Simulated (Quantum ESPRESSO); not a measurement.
**Collinear magnetic orders of KCo2Se2 with Quantum ESPRESSO**

A self-consistent run ends on one state, which hangs on the start. Several orders of KCo2Se2 are started in Quantum ESPRESSO and their energies compared.

Main program and level: Quantum ESPRESSO 7.5; PBEsol; plane waves with GBRV 1.5 PBEsol potentials, no spin-orbit coupling.

## 1. The starting structure

The structure is tetragonal, space group I4/mmm (No. 139). Conventional cell: a = 3.898 Å, b = 3.898 Å, c = 13.341 Å, α = 90.00°, β = 90.00°, γ = 90.00°. Nearest to K lie 8 Se at 3.41 Å. Nearest to Co lie 4 Se at 2.35 Å. Nearest to Se lie 4 Co at 2.35 Å and 4 K at 3.41 Å. Farther neighbours and most contacts between anions are not listed.

The cell comes from Materials Project 2023-11-01, a database of computed structures, and need not be the stable phase.

## 2. Start 1: ferro ++

The signs are those of the starting moments on the seeded atoms, the atoms that are given a moment.

File pw.in:

```
&CONTROL
  calculation = 'scf'
  prefix = 'pwscf'
  outdir = './tmp'
  pseudo_dir = './pseudo'
  disk_io = 'nowf'
/
&SYSTEM
  ibrav = 0
  nat = 5
  ntyp = 3
  ecutwfc = 40
  ecutrho = 280
  nbnd = 40
  occupations = 'smearing'
  smearing = 'fd'
  degauss = 0.00367493
  nspin = 2
  starting_magnetization(1) = 0
  starting_magnetization(2) = 0.1765
  starting_magnetization(3) = 0
/
&ELECTRONS
  conv_thr = 1d-08
  electron_maxstep = 150
  mixing_beta = 0.3
/
ATOMIC_SPECIES
K      39.0983 k_pbesol_v1.4.uspp.F.UPF
Co     58.9332 co_pbesol_v1.2.uspp.F.UPF
Se     78.9710 se_pbesol_v1.uspp.F.UPF
CELL_PARAMETERS angstrom
  -1.9488060000    1.9488060000    6.6702700000
   1.9488060000   -1.9488060000    6.6702700000
   1.9488060000    1.9488060000   -6.6702700000
ATOMIC_POSITIONS crystal
K       0.0000000000    0.0000000000    0.0000000000
Co      0.2500000000    0.7500000000    0.5000000000
Co      0.7500000000    0.2500000000    0.5000000000
Se      0.3490740000    0.3490740000    0.0000000000
Se      0.6509260000    0.6509260000    0.0000000000
K_POINTS automatic
8 8 8 0 0 0
```

Command:

```console
$ OMP_NUM_THREADS=1 mpirun -n 4 pw.x -nk 4 -in pw.in > pw.out
```

Output:

```text
Program PWSCF v.7.5 starts

     Message from routine setup:
     using ibrav=0 with symmetry is DISCOURAGED, use correct ibrav instead

     K-points division:     npool     =       4
     Subspace diagonalization in iterative solution of the eigenvalue problem:

     G-vector sticks info
     --------------------
     sticks:   dense  smooth     PW     G-vecs:    dense   smooth      PW
     Sum        2921    1671    599                54131    23407    4983

     Using Slab Decomposition

     bravais-lattice index     =            0
     lattice parameter (alat)  =      13.6386  a.u.
     unit-cell volume          =     683.8128 (a.u.)^3
     number of atoms/cell      =            5
     number of atomic types    =            3
     number of electrons       =        55.00
     number of Kohn-Sham states=           40
     kinetic-energy cutoff     =      40.0000  Ry
     charge density cutoff     =     280.0000  Ry
     scf convergence threshold =      1.0E-08
     mixing beta               =       0.3000
     number of iterations used =            8  plain     mixing
     Exchange-correlation= SLA  PW   PSX  PSC
                           (   1   4  10   8   0   0   0)

     celldm(1)=  13.638560  celldm(2)=   0.000000  celldm(3)=   0.000000
     celldm(4)=   0.000000  celldm(5)=   0.000000  celldm(6)=   0.000000

     crystal axes: (cart. coord. in units of alat)
               a(1) = (  -0.270022   0.270022   0.924217 )
               a(2) = (   0.270022  -0.270022   0.924217 )
               a(3) = (   0.270022   0.270022  -0.924217 )

     reciprocal axes: (cart. coord. in units 2 pi/alat)
               b(1) = ( -0.000000  1.851702  0.540999 )
               b(2) = (  1.851702 -0.000000  0.540999 )
               b(3) = (  1.851702  1.851702  0.000000 )

     PseudoPot. # 1 for K  read from file:
     k_pbesol_v1.4.uspp.F.UPF
     Pseudo is Ultrasoft + core correction, Zval =  9.0
     Generated by new atomic code, or converted to UPF format
     Using radial grid of  841 points,  6 beta functions with:
                l(1) =   0
                l(2) =   0
                l(3) =   1
                l(4) =   1
                l(5) =   2
                l(6) =   2
     Q(r) pseudized with  6 coefficients,  rinner =    1.500   1.500   1.500
                                                       1.500   1.500

     PseudoPot. # 2 for Co read from file:
     co_pbesol_v1.2.uspp.F.UPF
     Pseudo is Ultrasoft + core correction, Zval = 17.0
     Generated by new atomic code, or converted to UPF format
     Using radial grid of  863 points,  6 beta functions with:
                l(1) =   0
                l(2) =   0
                l(3) =   1
                l(4) =   1
                l(5) =   2
                l(6) =   2
     Q(r) pseudized with  8 coefficients,  rinner =    1.200   1.200   1.200
                                                       1.200   1.200

     PseudoPot. # 3 for Se read from file:
     se_pbesol_v1.uspp.F.UPF
     Pseudo is Ultrasoft + core correction, Zval =  6.0
     Generated by new atomic code, or converted to UPF format
     Using radial grid of  877 points,  6 beta functions with:
                l(1) =   0
                l(2) =   0
                l(3) =   1
                l(4) =   1
                l(5) =   2
                l(6) =   2
     Q(r) pseudized with  8 coefficients,  rinner =    1.300   1.300   1.300
                                                       1.300   1.300

     atomic species   valence    mass     pseudopotential
     K                 9.00    39.09830     K ( 1.00)
     Co               17.00    58.93320     Co( 1.00)
     Se                6.00    78.97100     Se( 1.00)

     Starting magnetic structure
     atomic species   magnetization
     K               0.000
     Co              0.176
     Se              0.000

     16 Sym. Ops., with inversion, found

   Cartesian axes

     site n.     atom                  positions (alat units)
         1        K      tau(   1) = (   0.0000000   0.0000000   0.0000000  )
         2        Co     tau(   2) = (   0.2700219   0.0000000   0.4621083  )
         3        Co     tau(   3) = (   0.0000000   0.2700219   0.4621083  )
         4        Se     tau(   4) = (  -0.0000000  -0.0000000   0.6452400  )
         5        Se     tau(   5) = (  -0.0000000  -0.0000000   1.2031933  )

     number of k points=    59  Fermi-Dirac smearing, width (Ry)=  0.0037
                       cart. coord. in units 2pi/alat
        k(    1) = (   0.0000000   0.0000000   0.0000000), wk =   0.0019531
        k(    2) = (   0.2314627   0.2314627   0.0000000), wk =   0.0078125
        k(    3) = (   0.4629254   0.4629254   0.0000000), wk =   0.0078125
        k(    4) = (   0.6943882   0.6943882   0.0000000), wk =   0.0078125
        k(    5) = (  -0.9258509  -0.9258509   0.0000000), wk =   0.0039062
        [... 54 further k-points ...]

     Dense  grid:    54131 G-vectors     FFT dimensions: (  75,  75,  75)

     Smooth grid:    23407 G-vectors     FFT dimensions: (  60,  60,  60)

     Check: negative core charge=   -0.000015
     Generating pointlists ...
     new r_m :   0.1951 (alat units)  2.6606 (a.u.) for type    1
     new r_m :   0.1346 (alat units)  1.8355 (a.u.) for type    2
     new r_m :   0.1346 (alat units)  1.8355 (a.u.) for type    3

     Initial potential from superposition of free atoms

     starting charge      52.4962, renormalised to      55.0000
     Starting wfcs are   42 randomized atomic wfcs

     Self-consistent Calculation

     iteration #  1     ecut=    40.00 Ry     beta= 0.30
     Davidson diagonalization with overlap
     ethr =  1.00E-02,  avg # of iterations =  6.1

     total energy              =    -728.05951623 Ry
     estimated scf accuracy    <      32.42132130 Ry

     total magnetization       =     2.64 Bohr mag/cell
     absolute magnetization    =     3.30 Bohr mag/cell

     iteration #  2     ecut=    40.00 Ry     beta= 0.30
     Davidson diagonalization with overlap
     ethr =  1.00E-02,  avg # of iterations =  3.3

     total energy              =    -738.87336685 Ry
     estimated scf accuracy    <      37.45516944 Ry

     total magnetization       =     0.18 Bohr mag/cell
     absolute magnetization    =     0.30 Bohr mag/cell

     iteration #  3     ecut=    40.00 Ry     beta= 0.30
     Davidson diagonalization with overlap
     ethr =  1.00E-02,  avg # of iterations =  2.0

     total energy              =    -739.00703425 Ry
     estimated scf accuracy    <       5.37056461 Ry

     total magnetization       =     1.29 Bohr mag/cell
     absolute magnetization    =     1.36 Bohr mag/cell

     [... further iterations left out ...]

     iteration # 25     ecut=    40.00 Ry     beta= 0.30
     Davidson diagonalization with overlap
     ethr =  1.42E-10,  avg # of iterations =  1.1

     total energy              =    -740.24342503 Ry
     estimated scf accuracy    <       0.00000057 Ry

     total magnetization       =     2.34 Bohr mag/cell
     absolute magnetization    =     2.43 Bohr mag/cell

     iteration # 26     ecut=    40.00 Ry     beta= 0.30
     Davidson diagonalization with overlap
     ethr =  1.42E-10,  avg # of iterations =  1.0

     total energy              =    -740.24342499 Ry
     estimated scf accuracy    <       0.00000072 Ry

     total magnetization       =     2.34 Bohr mag/cell
     absolute magnetization    =     2.43 Bohr mag/cell

     iteration # 27     ecut=    40.00 Ry     beta= 0.30
     Davidson diagonalization with overlap
     ethr =  1.42E-10,  avg # of iterations =  1.0

     total energy              =    -740.24342488 Ry
     estimated scf accuracy    <       0.00000048 Ry

     total magnetization       =     2.34 Bohr mag/cell
     absolute magnetization    =     2.43 Bohr mag/cell

     iteration # 28     ecut=    40.00 Ry     beta= 0.30
     Davidson diagonalization with overlap
     ethr =  1.42E-10,  avg # of iterations =  2.9

     Magnetic moment per site  (integrated on atomic sphere of radius R)
     atom   1 (R=0.195)  charge=  8.0502  magn=  0.0198
     atom   2 (R=0.135)  charge= 15.3160  magn=  1.0465
     atom   3 (R=0.135)  charge= 15.3160  magn=  1.0465
     atom   4 (R=0.135)  charge=  3.3483  magn=  0.0405
     atom   5 (R=0.135)  charge=  3.3483  magn=  0.0405

     End of self-consistent calculation

     Number of k-points >= 100: set verbosity='high' to print the bands.

     the Fermi energy is     9.0513 ev

!    total energy              =    -740.24342493 Ry
     estimated scf accuracy    <          1.6E-09 Ry
     smearing contrib. (-TS)   =      -0.00216097 Ry
     internal energy E=F+TS    =    -740.24126396 Ry

     The total energy is F=E-TS. E is the sum of the following terms:
     one-electron contribution =    -659.38944497 Ry
     hartree contribution      =     350.36102912 Ry
     xc contribution           =    -132.63626387 Ry
     ewald contribution        =    -298.57658424 Ry

     total magnetization       =     2.34 Bohr mag/cell
     absolute magnetization    =     2.43 Bohr mag/cell

     convergence has been achieved in  28 iterations

=------------------------------------------------------------------------------=
   JOB DONE.
=------------------------------------------------------------------------------=
```

Elapsed: 4.9 min, on 4 MPI ranks of Intel Xeon 6975P-C (Granite Rapids), shared host; peak memory 0.96 GiB.

Spin moment in the atom's sphere by atom:

| atom | spin moment in the atom's sphere (μB) |
| --- | --- |
| K1 | 0.02 |
| Co2 | 1.05 |
| Co3 | 1.05 |
| Se4 | 0.04 |
| Se5 | 0.04 |

Numbers from this step:

| Quantity | Value |
| --- | --- |
| smearing term TS | 0.02940 eV |
| magnetization | 2.341 μB |
| absolute magnetization | 2.425 μB |
| final state | ferromagnetic |

## 3. Run 2, typed as antiferro +−

Edit pw.in of step 2 so:

```diff
@@ -10,6 +10,6 @@
   nat = 5
-  ntyp = 3
+  ntyp = 4
   ecutwfc = 40
   ecutrho = 280
-  nbnd = 40
+  nbnd = 37
   occupations = 'smearing'
@@ -20,3 +20,4 @@
   starting_magnetization(2) = 0.1765
-  starting_magnetization(3) = 0
+  starting_magnetization(3) = -0.1765
+  starting_magnetization(4) = 0
 /
@@ -29,3 +30,4 @@
 K      39.0983 k_pbesol_v1.4.uspp.F.UPF
-Co     58.9332 co_pbesol_v1.2.uspp.F.UPF
+Co1    58.9332 co_pbesol_v1.2.uspp.F.UPF
+Co2    58.9332 co_pbesol_v1.2.uspp.F.UPF
 Se     78.9710 se_pbesol_v1.uspp.F.UPF
@@ -37,4 +39,4 @@
 K       0.0000000000    0.0000000000    0.0000000000
-Co      0.2500000000    0.7500000000    0.5000000000
-Co      0.7500000000    0.2500000000    0.5000000000
+Co1     0.2500000000    0.7500000000    0.5000000000
+Co2     0.7500000000    0.2500000000    0.5000000000
 Se      0.3490740000    0.3490740000    0.0000000000
```

Output:

```text
[banner, memory and clock lines left out]
Program PWSCF v.7.5 starts

     Message from routine setup:
     using ibrav=0 with symmetry is DISCOURAGED, use correct ibrav instead

     bravais-lattice index     =            0
     lattice parameter (alat)  =      13.6386  a.u.
     unit-cell volume          =     683.8128 (a.u.)^3
     number of atoms/cell      =            5
     number of atomic types    =            4
     number of electrons       =        55.00
     number of Kohn-Sham states=           37
     kinetic-energy cutoff     =      40.0000  Ry
     charge density cutoff     =     280.0000  Ry
     scf convergence threshold =      1.0E-08
     mixing beta               =       0.3000
     number of iterations used =            8  plain     mixing
     Exchange-correlation= SLA  PW   PSX  PSC
                           (   1   4  10   8   0   0   0)

     celldm(1)=  13.638560  celldm(2)=   0.000000  celldm(3)=   0.000000
     celldm(4)=   0.000000  celldm(5)=   0.000000  celldm(6)=   0.000000

     crystal axes: (cart. coord. in units of alat)
               a(1) = (  -0.270022   0.270022   0.924217 )
               a(2) = (   0.270022  -0.270022   0.924217 )
               a(3) = (   0.270022   0.270022  -0.924217 )

     reciprocal axes: (cart. coord. in units 2 pi/alat)
               b(1) = ( -0.000000  1.851702  0.540999 )
               b(2) = (  1.851702 -0.000000  0.540999 )
               b(3) = (  1.851702  1.851702  0.000000 )

     PseudoPot. # 1 for K  read from file:
     k_pbesol_v1.4.uspp.F.UPF
     Pseudo is Ultrasoft + core correction, Zval =  9.0

     PseudoPot. # 2 for Co read from file:
     co_pbesol_v1.2.uspp.F.UPF
     Pseudo is Ultrasoft + core correction, Zval = 17.0

     PseudoPot. # 3 for Co read from file:
     co_pbesol_v1.2.uspp.F.UPF
     Pseudo is Ultrasoft + core correction, Zval = 17.0

     PseudoPot. # 4 for Se read from file:
     se_pbesol_v1.uspp.F.UPF
     Pseudo is Ultrasoft + core correction, Zval =  6.0

     atomic species   valence    mass     pseudopotential
     K                 9.00    39.09830     K ( 1.00)
     Co1              17.00    58.93320     Co( 1.00)
     Co2              17.00    58.93320     Co( 1.00)
     Se                6.00    78.97100     Se( 1.00)

     Starting magnetic structure
     atomic species   magnetization
     K               0.000
     Co1             0.176
     Co2            -0.176
     Se              0.000

      8 Sym. Ops. (no inversion) found

   Cartesian axes

     site n.     atom                  positions (alat units)
         1        K      tau(   1) = (   0.0000000   0.0000000   0.0000000  )
         2        Co1    tau(   2) = (   0.2700219   0.0000000   0.4621083  )
         3        Co2    tau(   3) = (   0.0000000   0.2700219   0.4621083  )
         4        Se     tau(   4) = (  -0.0000000  -0.0000000   0.6452400  )
         5        Se     tau(   5) = (  -0.0000000  -0.0000000   1.2031933  )

     number of k points=    59  Fermi-Dirac smearing, width (Ry)=  0.0037
                       cart. coord. in units 2pi/alat
        k(    1) = (   0.0000000   0.0000000   0.0000000), wk =   0.0019531
        k(    2) = (   0.2314627   0.2314627   0.0000000), wk =   0.0078125
        k(    3) = (   0.4629254   0.4629254   0.0000000), wk =   0.0078125
        k(    4) = (   0.6943882   0.6943882   0.0000000), wk =   0.0078125
        k(    5) = (  -0.9258509  -0.9258509   0.0000000), wk =   0.0039062
        [... 54 further k-points ...]

     Dense  grid:    54131 G-vectors     FFT dimensions: (  75,  75,  75)

     Smooth grid:    23407 G-vectors     FFT dimensions: (  60,  60,  60)

     Check: negative core charge=   -0.000015
     Generating pointlists ...
     new r_m :   0.1951 (alat units)  2.6606 (a.u.) for type    1
     new r_m :   0.1346 (alat units)  1.8355 (a.u.) for type    2
     new r_m :   0.1346 (alat units)  1.8355 (a.u.) for type    3
     new r_m :   0.1346 (alat units)  1.8355 (a.u.) for type    4

     Initial potential from superposition of free atoms

     starting charge      52.4962, renormalised to      55.0000
     Starting wfcs are   42 randomized atomic wfcs

     Self-consistent Calculation

     iteration #  1     ecut=    40.00 Ry     beta= 0.30
     Davidson diagonalization with overlap
     ethr =  1.00E-02,  avg # of iterations =  5.3

     total energy              =    -728.43452401 Ry
     estimated scf accuracy    <      31.60373727 Ry

     total magnetization       =     0.00 Bohr mag/cell
     absolute magnetization    =     3.54 Bohr mag/cell

     iteration #  2     ecut=    40.00 Ry     beta= 0.30
     Davidson diagonalization with overlap
     ethr =  1.00E-02,  avg # of iterations =  3.5

     total energy              =    -738.79535756 Ry
     estimated scf accuracy    <      36.77548644 Ry

     total magnetization       =    -0.00 Bohr mag/cell
     absolute magnetization    =     0.31 Bohr mag/cell

     [... further iterations left out ...]

     iteration # 41     ecut=    40.00 Ry     beta= 0.30
     Davidson diagonalization with overlap
     ethr =  9.35E-10,  avg # of iterations =  5.6

     total energy              =    -740.23095932 Ry
     estimated scf accuracy    <       0.00000003 Ry

     total magnetization       =    -0.00 Bohr mag/cell
     absolute magnetization    =     0.00 Bohr mag/cell

     iteration # 42     ecut=    40.00 Ry     beta= 0.30
     Davidson diagonalization with overlap
     ethr =  5.12E-11,  avg # of iterations =  6.8

     Magnetic moment per site  (integrated on atomic sphere of radius R)
     atom   1 (R=0.195)  charge=  8.0509  magn=  0.0000
     atom   2 (R=0.135)  charge= 15.3225  magn= -0.0085
     atom   3 (R=0.135)  charge= 15.3225  magn=  0.0086
     atom   4 (R=0.135)  charge=  3.3390  magn= -0.0000
     atom   5 (R=0.135)  charge=  3.3390  magn= -0.0000

     End of self-consistent calculation

     Number of k-points >= 100: set verbosity='high' to print the bands.

     the Fermi energy is     9.1699 ev

!    total energy              =    -740.23096153 Ry
     estimated scf accuracy    <          6.9E-09 Ry
     smearing contrib. (-TS)   =      -0.00570050 Ry
     internal energy E=F+TS    =    -740.22526103 Ry

     The total energy is F=E-TS. E is the sum of the following terms:
     one-electron contribution =    -659.48215546 Ry
     hartree contribution      =     350.40332962 Ry
     xc contribution           =    -132.56985095 Ry
     ewald contribution        =    -298.57658424 Ry

     total magnetization       =     0.00 Bohr mag/cell
     absolute magnetization    =     0.02 Bohr mag/cell

     convergence has been achieved in  42 iterations
```

Elapsed: 7.4 min, on 4 MPI ranks; peak memory 1.1 GiB; 29 min of CPU time.

Spin moment in the atom's sphere by atom:

| atom | spin moment in the atom's sphere (μB) |
| --- | --- |
| K1 | 0.0000 |
| Co2 | -0.0085 |
| Co3 | 0.0086 |
| Se4 | 0.0000 |
| Se5 | 0.0000 |

Read from the output:

```yaml
smearing_term_ts: 0.07756 eV
magnetization: 0 μB
absolute_magnetization: 0.019 μB
final_state: non-magnetic
```

[end of part 1 of 2]

[Logs and program files are shortened in this print: banners, set-up blocks, solver, clock and traceback lines can be left out without a mark of their own.]

[Logs are printed without paths, hosts, clocks, repeated set-up lines and the standing remarks that a program may print on its own settings, such as how far it seeks lower states.]

[Hosts, paths, dates, database ids (printed as entryN), source tags and the programs' standing remarks are cut or masked in the printed files.]

[Where a cell is said to come from a database of computed structures, the database is the Materials Project.]
